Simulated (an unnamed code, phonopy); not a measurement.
# EuO (Fm-3m): thermal expansion under pressure, part 3 of 4

Aim: how pressure changes the thermal expansion of EuO.

unnamed code; DFT PBE+U, scalar-relativistic, plane waves, PAW.

So far. Step 2 (A first coarse run): The start is under 1.9 GPa at this level and looks like an insulator or semiconductor on this mesh. Step 4 (Tight relaxation): The residual pressure is 0.0040 GPa, small enough for phonons.

### Step 7. Phonons on strained cells

The study relaxes the crystal at several strains, solves the phonons on some of them and minimises the free energy at each temperature (static energy, vibrations, the electrons in a metal, and PV under a set pressure); the q-mesh sets how far the force constants reach.

Contents of input.yaml:

```yaml
crystal:
  lattice:
    - [0.0, 2.5709050694, 2.5709050694]
    - [2.5709050694, 0.0, 2.5709050694]
    - [2.5709050694, 2.5709050694, 0.0]
  atoms:
    - { symbol: Eu, position: [0.0, 0.0, 0.0], spin: -7.44 }
    - { symbol: O, position: [0.5, 0.5, 0.5] }
kpoints:
  mp_grid: { grid: [12, 12, 12] }
hamiltonian:
  xc: pbe
  hubbard:
    sites: [{ species: Eu, l: f, u_eff: 6.0 }]
    projectors: ortho-atomic
scf:
  occupations: { method: gaussian, width: 0.01 }
  lower_state_search: "off"
  convergence: { dr2_threshold: 1.0e-10 }
output:
  eigenvalues: true
  populations: true
magnetization:
  spin_polarized: true
phonons:
  method: dfpt
  qmesh: [4, 4, 4]
  temperatures: { t_max: 1200.0, t_step: 50 }
  thermal_expansion: { pressure: 2.0 }
```

On the command line:

```
$ dft run input.yaml --threads 8 --pin off --max-ram 16384MiB --backend cpu --events-out ev --progress --plain --runs-dir out
```

Numbers of over 12 decimals in the logs are rounded to 6 here.

Output:

```text
[...]
Crystal: 2 atoms, lattice volume = 33.985 Å³
Basis set: ecut = 487.2 eV, 869 PW (Γ), exchange–correlation on 54×54×54 points (8 copies of the dense FFT grid, shifted against one another)
Bands: 20, of which v1, the nominal top of the filled ones, is band 12 counted from 1 (11 counted from 0)
Symmetry: 48 space group operations
[...]
k-points: 72 of 1728
[...]
Starting moments: Σ|m| = 7.44 μB on 1 of 2 sites
[...]
SCF iter   1: F=—  HF=-9335.681981 eV  |F-HF|=—  |Δ(HF+E_count)|=         —  Δρ=3.40e-1 (↑2.63e-1 ↓3.40e-1)  dr2=7.29e0  dr2_m=2.71e1  M=-7.000 μB ∫|m|=7.217 μB  β_m=1.00  ethr=3.10e-3  ⟨swp⟩=5.9  Hψ=11811  notcnv=0
[...]
SCF iter  15: F=-9336.533736 eV  HF=-9336.533736 eV  |F-HF|=0.00e0  |Δ(HF+E_count)|=    0.00e0  Δρ=4.88e-8 (↑1.10e-8 ↓4.88e-8)  dr2=8.84e-13  dr2_m=1.31e-13  M=-7.000 μB ∫|m|=7.192 μB  ethr=1.00e-12  ⟨swp⟩=4.5  Hψ=11227  notcnv=0
SCF 1 converged in 15 iterations: F = -9336.533736 eV  dr2 = 8.84e-13
[...]
relax step   1: F+E_penalty+E_count = -9336.53373583 eV  Δ(F+E_penalty+E_count) = +0.000e0 eV  max|allowed force component| = 1.673e-29 eV/Å  Δτ_max = 0.0000 Å  (15 SCF iters, accepted)
SCF converged after 15 iterations
Magnetization: -7.0000 μB (8.0000 up, 15.0000 down)
Absolute magnetization: 7.1916 μB (∫|ρ↑−ρ↓|, with the PAW one-centre terms)
[...]
Per-site moments (μB) at R_I (Å): [(-6.762076, 1.060498), (0.083533, 1.060498)]
Free energy (F): -9336.533736 eV
[...]
Internal energy: -9336.533736 eV  (E = F + TS)
E sigma→0 (E₀):  -9336.533736 eV
Fermi energy:    12.900847 eV
[...]
--- Stress (GPa, compression-positive) ---
        1.993006       0.000000       0.000000
        0.000000       1.993006      -0.000000
        0.000000      -0.000000       1.993006
  P = ⅓ Tr σ = 1.9930 GPa (19.930 kbar)
--- Band table (eV; the first three rows and the last of 144) ---
  k-point 0 ↑: bands = [... 8 lower, 14.7518, 16.9414, 16.9414, 16.9414, 19.3167, 19.3167, 21.0066, 22.7470, ... 4 higher]
  k-point 1 ↑: bands = [... 8 lower, 15.0949, 16.8371, 17.0821, 17.0821, 19.5109, 19.5109, 21.2583, 22.7308, ... 4 higher]
  k-point 2 ↑: bands = [... 8 lower, 15.9543, 16.6967, 17.4884, 17.4884, 20.0413, 20.0413, 21.7653, 22.6847, ... 4 higher]
  k-point 71 ↓: bands = [... 8 lower, 11.8485, 11.8485, 11.9541, 11.9541, 12.0150, 12.0382, 12.1275, 16.1300, ... 4 higher]
Occupation matrices written to <dir>
── thermal expansion: 3 new cells, 3 in all ──
thermal expansion: relaxation of cell 2
thermal expansion: relaxation of cell 3
── thermal expansion: 2 new cells, 5 in all ──
thermal expansion: relaxation of cell 4
thermal expansion: electrons of cell 4
thermal expansion: phonons of cell 4
thermal expansion: relaxation of cell 5
thermal expansion: electrons of cell 1
thermal expansion: electrons of cell 2
thermal expansion: electrons of cell 3
thermal expansion: electrons of cell 5
thermal expansion: phonons of cell 5
── thermal expansion: 7 new cells, 12 in all ──
thermal expansion: relaxation of cell 6
thermal expansion: relaxation of cell 7
thermal expansion: relaxation of cell 8
thermal expansion: relaxation of cell 9
thermal expansion: relaxation of cell 10
thermal expansion: relaxation of cell 11
thermal expansion: relaxation of cell 12
thermal expansion: electrons of cell 6
thermal expansion: electrons of cell 7
thermal expansion: electrons of cell 8
thermal expansion: electrons of cell 9
thermal expansion: electrons of cell 10
thermal expansion: electrons of cell 11
thermal expansion: electrons of cell 12
thermal expansion: phonons of cell 6
thermal expansion: phonons of cell 7
thermal expansion: phonons of cell 8
thermal expansion: phonons of cell 9
--- Relaxed structure (1 steps of the walk, 1 accepted, 0 SCFs on fresh bases) ---
  F+E_penalty+E_count = -9336.53373583 eV   max|allowed force component| = 1.673e-29 eV/Å
  atoms:
    - { symbol: Eu, position: [0.0, 0.0, 0.0] }
    - { symbol: O, position: [0.5, 0.5, 0.5] }
--- Thermal expansion: 12 cells in 3 rounds, 2 GPa ---
  no lower state was looked for at cell 4: scf.lower_state_search: off
  without vibrations: a 3.63570, b 3.63570, c 3.63570 Å, V 33.9820 Å³, B 94.65 GPa
  at 0 K: a 3.64267, b 3.64267, c 3.64267 Å, V 34.1779 Å³, B 92.74 GPa
  zero-point expansion: a +0.192, b +0.192, c +0.192, V +0.576 %
      T/K        a/Å        b/Å        c/Å       V/Å³ | expansion of a, b, c, V (1e-6/K)   | that of V in the mean from 25 °C | C_P, C_V (J/mol K of the cell) | B_T, B_S (GPa)
     0.00    3.64267    3.64267    3.64267    34.1779 |    0.00    0.00    0.00    0.00 |   29.23 |     0.000     0.000 |    92.74    92.74
   150.00    3.64603    3.64603    3.64603    34.2725 |   11.51   11.51   11.51   34.53 |   40.29 |    37.659    37.326 |    90.44    91.24
   298.15    3.65331    3.65331    3.65331    34.4783 |   14.82   14.82   14.82   44.45 |       - |    46.994    45.935 |    86.57    88.56
   400.00    3.65906    3.65906    3.65906    34.6412 |   15.99   15.99   15.99   47.98 |   46.40 |    49.249    47.641 |    83.72    86.55
   550.00    3.66826    3.66826    3.66826    34.9033 |   17.51   17.51   17.51   52.52 |   48.95 |    51.247    48.721 |    79.23    83.34
   700.00    3.67835    3.67835    3.67835    35.1922 |   19.17   19.17   19.17   57.51 |   51.52 |    52.869    49.225 |    74.26    79.76
   850.00    3.68950    3.68950    3.68950    35.5131 |   21.28   21.28   21.28   63.84 |   54.39 |    54.607    49.524 |    68.59    75.63
  1000.00    3.70207    3.70207    3.70207    35.8772 |   24.25   24.25   24.25   72.75 |   57.81 |    56.822    49.743 |    61.91    70.72
  1150.00    3.71676    3.71676    3.71676    36.3061 |   28.99   28.99   28.99   86.98 |   62.23 |    60.132    49.929 |    53.64    64.60
  1200.00    3.72237    3.72237    3.72237    36.4705 |   31.33   31.33   31.33   94.00 |   64.07 |    61.713    49.987 |    50.35    62.17
  the static fit leaves 0.005 meV an atom of the energies and, of the stresses, 0.001 GPa of each cell's largest along a strain (root mean squares over the cells), whose Pulay part it has at -0.076 GPa
  vibrations' free energy: its fit leaves 0.0004 meV an atom at the most
  the electrons' free energy at temperature is in it; its fit leaves 0.0104 meV an atom at the most
  free energies summed between the sampled wave vectors
  estimated error of the fitted expansion in any direction: up to 0.282e-6/K, at 1200 K (an estimate, not a bound: it was exceeded on models of known expansion)
  by sums over the sampled wave vectors an expansion of the volume parts by up to 3.32e-6/K
  by a static energy of one degree less an expansion of the volume parts by up to 0.11e-6/K
  the FFT grids of the static calculations differ: 27 × 27 × 27, 30 × 30 × 30
  band gaps on the cells' k-points are 0.028 to 0.715 eV
--- Löwdin populations: 2 sites ---
  site symbol       q [e]    m [muB]
     0     Eu     16.3312    -7.0934
     1      O      6.6173     0.1031
  spilling = 0.002238 (of n_electrons = 23.000000)
```

Elapsed: 31 min, on 8 threads of Arm Neoverse V2, shared host; peak memory 5.8 GiB.

Numbers from this step:

```
site moments                                     : -6.762, 0.08353 μB
pressure                                         : 1.993 GPa
gap on the k-mesh                                : 0.1911 eV
gap by spin                                      : 3.401, 0.1911 eV
volume expansion coefficient at 298 K            : 44.45 1e-6/K
C_P at 298 K                                     : 23.50 J/mol-atom/K
entropy at 298 K                                 : 32.45 J/mol-atom/K
isothermal bulk modulus at 298 K                 : 86.57 GPa
Grüneisen parameter at 298 K                     : 1.739
volume at 298 K                                  : 17.24 Å³/atom
principal linear expansion coefficients at 298 K : 14.82, 14.82, 14.82 1e-6/K
```

Strained cells of the study; zero-point energy where phonons were solved; the pressures are stresses at a fixed cutoff and can carry an offset from the finite basis. Expansion cells, by row:

```tsv
cell	|a| (Å)	|b| (Å)	|c| (Å)	V (Å³/atom)	E - E_lowest (meV/atom)	pressure, compression positive (GPa)	gap (eV)	zero-point energy (meV/atom)
1	3.636	3.636	3.636	16.99	2.293	1.916	0.1911	-
2	3.665	3.665	3.665	17.4	0	-0.235	0.319	-
3	3.607	3.607	3.607	16.59	10.21	4.291	0.06046	-
4	3.636	3.636	3.636	16.99	2.264	1.903	0.1918	35.63
5	3.654	3.654	3.654	17.25	0.205	0.532	0.2722	34.78
6	3.674	3.674	3.674	17.53	0.376	-0.852	0.3576	33.85
7	3.693	3.693	3.693	17.81	2.795	-2.096	0.4386	32.94
8	3.712	3.712	3.712	18.09	7.343	-3.257	0.5183	32.04
9	3.731	3.731	3.731	18.37	13.96	-4.339	0.5968	31.12
10	3.6	3.6	3.6	16.49	13.05	4.911	0.02785	-
11	3.618	3.618	3.618	16.74	6.522	3.362	0.1104	-
12	3.761	3.761	3.761	18.81	27.97	-5.858	0.7148	-
```

Quasi-harmonic; a, b, c are the run's own cell vectors. Expansion, by row:

```tsv
T (K)	a (Å)	b (Å)	c (Å)	alpha (deg)	beta (deg)	gamma (deg)	cell volume (Å³/cell)	alpha_a (1e-6/K)	alpha_b (1e-6/K)	alpha_c (1e-6/K)	alpha_V (1e-6/K)	C_P (J/mol-atom/K)	C_V (J/mol-atom/K)	S (J/mol-atom/K)	B_T (GPa)	B_S (GPa)	Grueneisen	extrapolation	fit error (1e-6/K)
0	3.643	3.643	3.643	60	60	60	34.18	0	0	0	0	0	0	0	92.74	92.74	-	0	0
50	3.643	3.643	3.643	60	60	60	34.19	4.19	4.19	4.19	12.57	7.051	7.043	3.548	92.49	92.59	1.699	0	0
100	3.644	3.644	3.644	60	60	60	34.22	8.79	8.79	8.79	26.37	14.51	14.44	10.92	91.6	92.02	1.724	0	0
150	3.646	3.646	3.646	60	60	60	34.27	11.51	11.51	11.51	34.53	18.83	18.66	17.71	90.44	91.24	1.727	0	0.01
200	3.648	3.648	3.648	60	60	60	34.34	13.08	13.08	13.08	39.24	21.22	20.94	23.49	89.17	90.38	1.728	0	0.01
250	3.651	3.651	3.651	60	60	60	34.41	14.1	14.1	14.1	42.29	22.62	22.22	28.39	87.86	89.47	1.732	0	0.01
298.1	3.653	3.653	3.653	60	60	60	34.48	14.82	14.82	14.82	44.45	23.5	22.97	32.45	86.57	88.56	1.739	0	0.01
300	3.653	3.653	3.653	60	60	60	34.48	14.84	14.84	14.84	44.52	23.52	22.99	32.6	86.52	88.53	1.74	0	0.01
350	3.656	3.656	3.656	60	60	60	34.56	15.45	15.45	15.45	46.35	24.15	23.49	36.27	85.14	87.55	1.749	0	0.01
400	3.659	3.659	3.659	60	60	60	34.64	15.99	15.99	15.99	47.98	24.62	23.82	39.53	83.72	86.55	1.759	0	0.01
450	3.662	3.662	3.662	60	60	60	34.73	16.5	16.5	16.5	49.5	25	24.06	42.45	82.27	85.51	1.77	0	0.01
500	3.665	3.665	3.665	60	60	60	34.81	17	17	17	51	25.33	24.23	45.1	80.77	84.45	1.782	0	0.01
550	3.668	3.668	3.668	60	60	60	34.9	17.51	17.51	17.51	52.52	25.62	24.36	47.53	79.23	83.34	1.795	0	0.02
600	3.672	3.672	3.672	60	60	60	35	18.03	18.03	18.03	54.09	25.9	24.46	49.77	77.64	82.19	1.809	0	0.02
650	3.675	3.675	3.675	60	60	60	35.09	18.58	18.58	18.58	55.74	26.17	24.55	51.86	75.98	81	1.823	0	0.02
700	3.678	3.678	3.678	60	60	60	35.19	19.17	19.17	19.17	57.51	26.43	24.61	53.81	74.26	79.76	1.839	0	0.02
750	3.682	3.682	3.682	60	60	60	35.3	19.81	19.81	19.81	59.43	26.71	24.67	55.64	72.46	78.45	1.855	0	0.02
800	3.686	3.686	3.686	60	60	60	35.4	20.51	20.51	20.51	61.52	27	24.72	57.37	70.58	77.08	1.872	0	0.02
850	3.689	3.689	3.689	60	60	60	35.51	21.28	21.28	21.28	63.84	27.3	24.76	59.02	68.59	75.63	1.891	0	0.03
900	3.694	3.694	3.694	60	60	60	35.63	22.15	22.15	22.15	66.44	27.64	24.8	60.59	66.5	74.1	1.911	0	0.04
950	3.698	3.698	3.698	60	60	60	35.75	23.13	23.13	23.13	69.38	28	24.84	62.09	64.28	72.47	1.933	0	0.05
1000	3.702	3.702	3.702	60	60	60	35.88	24.25	24.25	24.25	72.75	28.41	24.87	63.54	61.91	70.72	1.956	0	0.06
1050	3.707	3.707	3.707	60	60	60	36.01	25.56	25.56	25.56	76.68	28.88	24.9	64.94	59.37	68.84	1.982	0	0.07
1100	3.712	3.712	3.712	60	60	60	36.15	27.11	27.11	27.11	81.34	29.42	24.93	66.29	56.62	66.81	2.011	0	0.06
1150	3.717	3.717	3.717	60	60	60	36.31	28.99	28.99	28.99	86.98	30.07	24.96	67.61	53.64	64.6	2.043	0	0.09
1200	3.722	3.722	3.722	60	60	60	36.47	31.33	31.33	31.33	94	30.86	24.99	68.91	50.35	62.17	2.08	0	0.28
```

Table of expansion coefficient by temperature; values in 1e-6/K:

```tsv
temperature (K)	volume	principal 1
0	0	0
50	12.6	4.19
100	26.4	8.79
150	34.5	11.5
200	39.2	13.1
250	42.3	14.1
298	44.5	14.8
300	44.5	14.8
350	46.4	15.4
400	48.0	16.0
450	49.5	16.5
500	51	17
550	52.5	17.5
600	54.1	18.0
650	55.7	18.6
700	57.5	19.2
750	59.4	19.8
800	61.5	20.5
850	63.8	21.3
900	66.4	22.1
950	69.4	23.1
1000	72.8	24.2
1050	76.7	25.6
1100	81.3	27.1
1150	87.0	29.0
1200	94	31.3
```

At 298 K the volume expansion is 44.5 × 10⁻⁶/K and B_T is 86.6 GPa. The program raised the cutoff to 487.2 eV by itself: with no cutoff typed, the study takes about 1.16 times the default for its relaxations and scales it with the volume for the phonons.

### Step 8. Free-energy fit

This step: DFT PBE+U, scalar-relativistic, plane waves, PAW (phonopy 4.10.0).

This step gave:

```yaml
volume_expansion_coefficient_at_300_k: 44.29 1e-6/K
isothermal_bulk_modulus_at_300_k: 86.84 GPa
c_p_at_300_k: 23.59 J/mol-atom/K
grueneisen_parameter_at_300_k: 1.737
```

The energy (each curve on its own zero) by volume; values in meV/atom:

```tsv
volume (Å³/atom)	static	F at 0 K	F at 300 K	F at 1200 K
16.995	2.06	4.3	7.91	23.9
17.251	0	1.38	3.74	14.0
17.532	0.17	0.62	1.52	5.32
17.806	2.59	2.14	1.53	-1.3
18.085	7.14	5.78	3.54	-6.33
18.369	13.8	11.5	7.47	-9.91
```

At 2 GPa: the fit is of F + PV, and the F(V) shown holds no PV. Qha vinet, by row:

```tsv
T (K)	fitted volume (Å³/atom)	alpha_V (1e-6/K)	B_T (GPa)	C_P (J/mol-atom/K)	Grueneisen
100	17.11	25.38	91.89	14.35	1.664
150	17.14	33.88	90.77	18.84	1.7
200	17.17	38.84	89.53	21.29	1.717
250	17.2	42	88.21	22.7	1.728
300	17.24	44.29	86.84	23.59	1.737
350	17.28	46.16	85.41	24.21	1.747
400	17.32	47.83	83.93	24.67	1.758
450	17.36	49.4	82.4	25.04	1.77
500	17.41	50.97	80.82	25.36	1.783
550	17.45	52.56	79.18	25.65	1.796
600	17.5	54.21	77.49	25.93	1.811
650	17.55	55.96	75.75	26.2	1.827
700	17.6	57.82	73.95	26.46	1.843
750	17.65	59.83	72.1	26.74	1.861
800	17.7	62	70.18	27.03	1.88
850	17.76	64.36	68.21	27.34	1.901
900	17.82	66.96	66.18	27.67	1.922
950	17.88	69.83	64.07	28.04	1.946
1000	17.94	73.01	61.9	28.44	1.971
1050	18.01	76.56	59.66	28.89	1.998
1100	18.08	80.56	57.34	29.39	2.027
1150	18.15	85.09	54.95	29.96	2.059
```

Table of volume expansion coefficient by temperature; values in 1e-6/K:

```tsv
temperature (K)	phonopy-qha, Vinet	unnamed code's own study
100	25.4	26.4
150	33.9	34.5
200	38.8	39.2
250	42	42.3
300	44.3	44.5
350	46.2	46.4
400	47.8	48.0
450	49.4	49.5
500	51.0	51
550	52.6	52.5
600	54.2	54.1
650	56.0	55.7
700	57.8	57.5
750	59.8	59.4
800	62	61.5
850	64.4	63.8
900	67.0	66.4
950	69.8	69.4
1000	73.0	72.8
1050	76.6	76.7
1100	80.6	81.3
1150	85.1	87.0
```

The fit gives a volume expansion of 44.3 × 10⁻⁶/K at 300 K, against 44.5 at 298 K from the study itself, whose static fit uses more cells.

### Step 9. Relaxation under pressure, pressure 10 GPa

The study at pressure needs a start near its own equilibrium, so the cell is first relaxed to that pressure.

This step: DFT PBE+U, scalar-relativistic, plane waves, PAW (unnamed code).

input.yaml, the sections that differ from step 7:

```yaml
crystal:
  lattice:
    - [0.0, 2.5898715562, 2.5898715562]
    - [2.5898715562, 0.0, 2.5898715562]
    - [2.5898715562, 2.5898715562, 0.0]
  atoms:
    - { symbol: Eu, position: [0.0, 0.0, 0.0], spin: -7.45 }
    - { symbol: O, position: [0.5, 0.5, 0.5] }
scf:
  occupations: { method: gaussian, width: 0.01 }
  lower_state_search: "off"
output:
  forces: true
  stress: true
  eigenvalues: true
  populations: true
relax:
  adjacent_minimum: "off"
  f_tol: 0.001
  max_steps: 60
  cell: { stress_tol: 0.05, p_target: 10.0 }
# kpoints, hamiltonian, magnetization: as in step 7
# phonons: removed
```

Output:

```text
[...]
Crystal: 2 atoms, lattice volume = 34.743 Å³
Basis set: ecut = 420 eV, 645 PW (Γ), exchange–correlation on 50×50×50 points (8 copies of the dense FFT grid, shifted against one another)
Bands: 20, of which v1, the nominal top of the filled ones, is band 12 counted from 1 (11 counted from 0)
Symmetry: 48 space group operations
[...]
cell:  # Å, volume = 31.5821 Å³
    - [0, 2.508826, 2.508826]
    - [2.508826, 0, 2.508826]
    - [2.508826, 2.508826, 0]
  atoms:
    - { symbol: Eu, position: [0, 0, 0] }
    - { symbol: O, position: [0.5, 0.5, 0.5] }
--- Löwdin populations: 2 sites ---
  site symbol       q [e]    m [muB]
     0     Eu     16.3784    -7.0998
     1      O      6.5741     0.1101
  spilling = 0.002066 (of n_electrons = 23.000000)
[key lines of the parts left out:]
SCF converged after 6 iterations
Magnetization: -7.0000 μB (8.0000 up, 15.0000 down)
Free energy (F): -9336.436814 eV
Fermi energy:    14.107026 eV
P = ⅓ Tr σ = 9.9917 GPa (99.917 kbar)
```

Elapsed: 6.8 s, on 8 threads; peak memory 0.45 GiB.

Step by step:

```tsv
step	energy less that of the first step (eV)	largest force component (eV/Å)	pressure (GPa)	volume (Å³)
1	0.0000	0.0000	0.00	34.74
2	0.2242	0.0000	17.96	29.91
3	0.0673	0.0000	9.13	31.87
4	0.0789	0.0000	9.94	31.67
5	0.0798	0.0000	10.00	31.65
6*	0.0868	0.0000	9.72	31.65
7	0.0908	0.0000	10.00	31.58
8*	0.0910	0.0000	9.99	31.58
```

Relaxation steps marked * repeat the geometry before them on a plane-wave basis chosen anew for their cell, so energy and pressure can jump there.

The run keeps the 48 symmetry operations that it works with, so distortions that break them were not tested.

```tsv
conventional cell, symmetrised	before	after	change
a (Å)	5.180	5.018	-3.1 %
b (Å)	5.180	5.018	-3.1 %
c (Å)	5.180	5.018	-3.1 %
volume (Å³/atom)	17.37	15.79	-9.1 %
```

Final coordinates:

```xyz
2
Lattice="0.0000 2.5088 2.5088 2.5088 0.0000 2.5088 2.5088 2.5088 0.0000" Properties=species:S:1:pos:R:3 pbc="T T T"
Eu    0.0000    0.0000    0.0000
O     2.5088    2.5088    2.5088
```

Numbers from this step:

| Quantity | Value |
| --- | --- |
| absolute magnetization | 7.203 μB |
| site moments | -6.721, 0.08779 μB |
| pressure | 9.992 GPa |
| volume per atom | 15.79 Å³/atom |
| gap on the k-mesh | 0 eV |

The cell shrank by 9.1 % in volume.

(Part 3 of 4 ends here.)

[Logs are printed without paths, hosts, clocks, repeated set-up lines and the standing remarks that a program may print on its own settings, such as how far it seeks lower states.]

[Hosts, paths, dates, database ids (printed as entryN), source tags and the programs' standing remarks are cut or masked in the printed files.]

[A step with changed settings may run another functional than the one named; its input shows which.]
